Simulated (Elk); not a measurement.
# Static bootstrap kernel in SrCl₂: the dielectric function at zero frequency and below the absorption edge

SrCl₂ in the fluorite structure is a transparent, wide-gap halide used as a host for luminescent ions, so its refractive index below the edge matters. The random-phase approximation (RPA) leaves out the attraction between the excited electron and its hole. A long-range kernel puts some of it back by moving absorption strength to lower energy, which raises the dielectric function in the transparent range. I want to know by how much, and how well a kernel reduced to a single number reproduces the full matrix calculation.

## Reducing the matrix to one number

I use atomic units and start from the Dyson equation for the response without the long-range Coulomb term,

$$\bar\chi=\chi_0+\chi_0(\bar v+f_{xc})\bar\chi,\qquad \varepsilon=1-v_0\bar\chi_{00},\qquad v_0=\frac{4\pi}{q^2}.$$

These are matrices in the reciprocal-lattice vectors $\mathbf G$. I let $f_{xc}=-\alpha/q^2$ act on the head ($\mathbf G=\mathbf G'=0$) alone, because that is where the divergence at small $q$ sits. For the head it then holds exactly that $1/\bar\chi=1/\bar\chi_{RPA}-f_{xc}$, and so

$$\varepsilon-1=\frac{\varepsilon_{RPA}-1}{1-\dfrac{\alpha}{4\pi}(\varepsilon_{RPA}-1)}.$$

The local fields remain, but only as the RPA has them.

The bootstrap condition $f_{xc}=\varepsilon^{-1}(0)/\chi_0(0)$ fixes the strength. With $x=\varepsilon_{RPA}(0)-1$ and $x_0=\varepsilon_{IP}(0)-1$, where IP means independent particles, it reads

$$\alpha=\frac{4\pi}{\varepsilon(0)\,x_0}.$$

Inserting this at zero frequency gives

$$x_0\varepsilon^2-(x+x_0+xx_0)\,\varepsilon+x=0.$$

At $\varepsilon=1$ the left side equals $-xx_0$, which is negative, so one root lies below one and the other above. A static dielectric constant needs the larger. If I also set $x_0\approx x$, the condition shortens to $(\varepsilon-1)^2=\varepsilon x$.

## Inputs

The cell is a measured one; the starting structure came from the Crystallography Open Database. The dielectric inputs are computed.

| quantity | symbol | value | unit | origin |
| --- | --- | --- | --- | --- |
| origin of the cell | $\text{cell}$ | measured (diffraction) | – | structure |
| k-point mesh of the calculation | $\mathbf{k}$ | 6×6×6 | – | setting of the run |
| Lorentzian broadening of the spectrum | $\eta$ | 0.15 | eV | setting of the run |
| least direct gap on the mesh, scissors shift included | $E_g^{dir}$ | 7.511 | eV | computed [1] |
| scissors shift in both calculations | $\Delta$ | 0 | eV | chosen condition |
| static RPA dielectric constant with local fields | $\varepsilon_{RPA}(0)$ | 2.167 | – | computed [2] |
| photon energy below the edge | $E_b$ | 5.24 | eV | chosen condition |
| RPA ε₁ there | $\varepsilon_{RPA}(E_b)$ | 2.481 | – | computed [2] |
| static constant without local fields (independent particles) | $\varepsilon_{IP}(0)$ | 2.521 | – | computed [2] |

[1] Computed: Elk 11.2.3, DFT, mBJ, all-electron APW+lo, Dirac cores, scalar-relativistic bands, ground state.

[2] Computed: Elk 11.2.3, DFT, mBJ, all-electron APW+lo, Dirac cores, scalar-relativistic bands, linear-response TDDFT, optical limit.

## Zero frequency

The two susceptibilities are

$$x=2.167-1=1.167,\qquad x_0=2.521-1=1.521.$$

I try the short form first:

$$\varepsilon^{(1)}(0)=1+\frac{1.167}{2}+\sqrt{\frac{1.167^2}{4}+1.167}=1+\frac{1.167}{2}+1.228=2.811.$$

The local fields make $x$ clearly smaller than $x_0$, so I don't trust that shortcut here. Keeping both, the linear coefficient is

$$b=1.167+1.521+1.167\times1.521=4.463,$$

and the larger root is

$$\varepsilon(0)=\frac{4.463+\sqrt{4.463^2-4\times1.167\times1.521}}{2\times1.521}=\frac{4.463+3.580}{2\times1.521}=2.644.$$

The rise over the RPA is

$$\delta\varepsilon=2.644-2.167=0.477,$$

and the kernel strength is

$$\alpha=\frac{4\pi}{2.644\times1.521}=3.12.$$

## Below the edge

I keep $\alpha$ at its static value, as the bootstrap kernel does. The chosen energy of 5.24 eV lies many broadenings below the least direct gap, so I treat the response as real:

$$\varepsilon(E_b)=1+\frac{2.481-1}{1-3.12\times(2.481-1)/(4\pi)}=1+\frac{1.481}{0.6323}=3.342.$$

The rise here is $3.342-2.481=0.861$. It exceeds the static one because the RPA susceptibility is larger there, which raises the numerator and shrinks the denominator. The refractive index is

$$n(E_b)=\sqrt{3.342}=1.828.$$

A bound exciton would appear where the denominator vanishes, which needs an RPA value of

$$\varepsilon_c=1+\frac{4\pi}{3.12}=5.03.$$

At 5.24 eV the RPA value is about half of that. Since $\varepsilon_{RPA}$ stays finite at a three-dimensional band edge, a pole nearer the edge is not guaranteed, and these inputs do not decide it. One static $\alpha$ could not give a series of bound states in any case.

| step | symbol | value | unit |
| --- | --- | --- | --- |
| static RPA susceptibility | $x$ | 1.167 | – |
| independent-particle susceptibility | $x_0$ | 1.521 | – |
| static constant, bootstrap with ε₀ ≈ ε_RPA | $\varepsilon^{(1)}(0)$ | 2.811 | – |
| linear coefficient of the quadratic | $b$ | 4.463 | – |
| static constant, bootstrap with ε₀ kept | $\varepsilon(0)$ | 2.644 | – |
| strength of the kernel | $\alpha$ | 3.12 | – |
| rise over the RPA | $\delta\varepsilon$ | 0.477 | – |
| ε₁ at the chosen energy with the kernel | $\varepsilon(E_b)$ | 3.342 | – |
| refractive index there | $n(E_b)$ | 1.828 | – |
| RPA ε₁ needed for a bound exciton | $\varepsilon_c$ | 5.03 | – |

## Against the full matrix solution

The reference is a calculation with the same bands and the kernel on all reciprocal-lattice vectors. It tests my reduction to the head, not whether the bootstrap kernel describes real SrCl₂.

| quantity | model | reference value | unit | model less reference |
| --- | --- | --- | --- | --- |
| static constant, against the full matrix solution with the kernel on all reciprocal-lattice vectors | 2.644 | 2.531 (a) | – | +0.11 (+4.5 %) |
| static constant with ε₀ ≈ ε_RPA, same reference | 2.811 | 2.531 (a) | – | +0.280 (+11.1 %) |
| rise over the RPA | 0.477 | 0.364 (a) | – | +0.113 (+31 %) |
| ε₁ below the edge | 3.342 | 3.125 (a) | – | +0.22 (+6.9 %) |

(a) Full calculation, as in [2].

The full calculation raises the static constant by 0.364 and the value at 5.24 eV by $3.125-2.481=0.644$. My closed form has the right size and trend but overstates the static rise by about a third. The few per cent on $\varepsilon$ itself flatter it, since most of $\varepsilon$ was put in. Keeping $x_0$ removes more than half of the shortcut's error.

The obvious suspect is the kernel at finite $\mathbf G$. Its diagonal part weakens the local fields, but that alone would raise the full result, and the miss has the other sign. The elements joining the head to finite $\mathbf G$ must therefore be counted too. I write $S=-v^{1/2}\bar\chi v^{1/2}$, so that $S_{00}=\varepsilon-1$, and take the bootstrap condition as a matrix equation, with kernel $-\varepsilon^{-1}/x_0$ in these units. To first order, the elements I left out change $\varepsilon$ by

$$\frac{1}{x_0}\Big[2S_{00}\sum_{\mathbf G\ne0}\varepsilon^{-1}_{0\mathbf G}S_{\mathbf G0}+\sum_{\mathbf G,\mathbf G'\ne0}S_{0\mathbf G}\,\varepsilon^{-1}_{\mathbf G\mathbf G'}S_{\mathbf G'0}\Big].$$

Restoring the long-range Coulomb term gives $\varepsilon^{-1}_{0\mathbf G}=-S_{0\mathbf G}/\varepsilon$, so the first sum is negative. The eigenvalues of the static $\varepsilon^{-1}$ do not exceed one, which limits the second. The change is then at most

$$\frac{2-\varepsilon}{\varepsilon\,x_0}\sum_{\mathbf G\ne0}|S_{0\mathbf G}|^2,$$

which is negative for $\varepsilon>2$, as here. The readjustment of $\alpha$ softens this drop without reversing it. This argues for the sign of the miss; I have not worked out its size.

The larger miss at 5.24 eV fits an effective $\alpha$ that is somewhat too strong. By the closed form, a small change in $\alpha$ acts on $\varepsilon$ in proportion to $(\varepsilon-1)^2$, which is about twice as large there as at zero frequency, and so is the miss.

## What limits the number

The input that matters most is $\varepsilon_{RPA}(0)$. Differentiating the quadratic, I find that $\varepsilon(0)$ moves by about 1.6 times a change in $\varepsilon_{RPA}(0)$, and by about −0.35 times a change in $\varepsilon_{IP}(0)$.

Both come from the same mBJ bands, so their errors largely go together. If both susceptibilities were off by a rough 10 %, $\varepsilon(0)$ would shift by about 0.13, but the rise over the RPA by only about 0.01. For the absolute constant, such an error would weigh about as much as my keeping the head alone; the rise is limited mainly by the latter.

At 5.24 eV, with $\alpha$ held fixed, an error in $\varepsilon_{RPA}(E_b)$ is multiplied by about 2.5. An error in the gap matters more there, because it changes the distance to the edge.

Wall times in the study that this comes from, which may hold more runs than are used here (Elk, SrCl2, 3 atoms, k-mesh 6×6×6), all on 4 threads of Arm Neoverse N1, shared host:

| run | level | local-field cutoff | runs | wall time |
| --- | --- | --- | --- | --- |
| SCF | LDA, LAPW | – | 1 | 9.8 s |
| SCF | PBE, LAPW | – | 1 | 12 s |
| SCF | mBJ, LAPW | – | 1 | 65 s |
| – | mBJ, LAPW | 2 1/bohr | 2 | 3.7 to 3.9 min each |
| SCF | mBJ, LAPW, spin-orbit | – | 1 | 47 s |
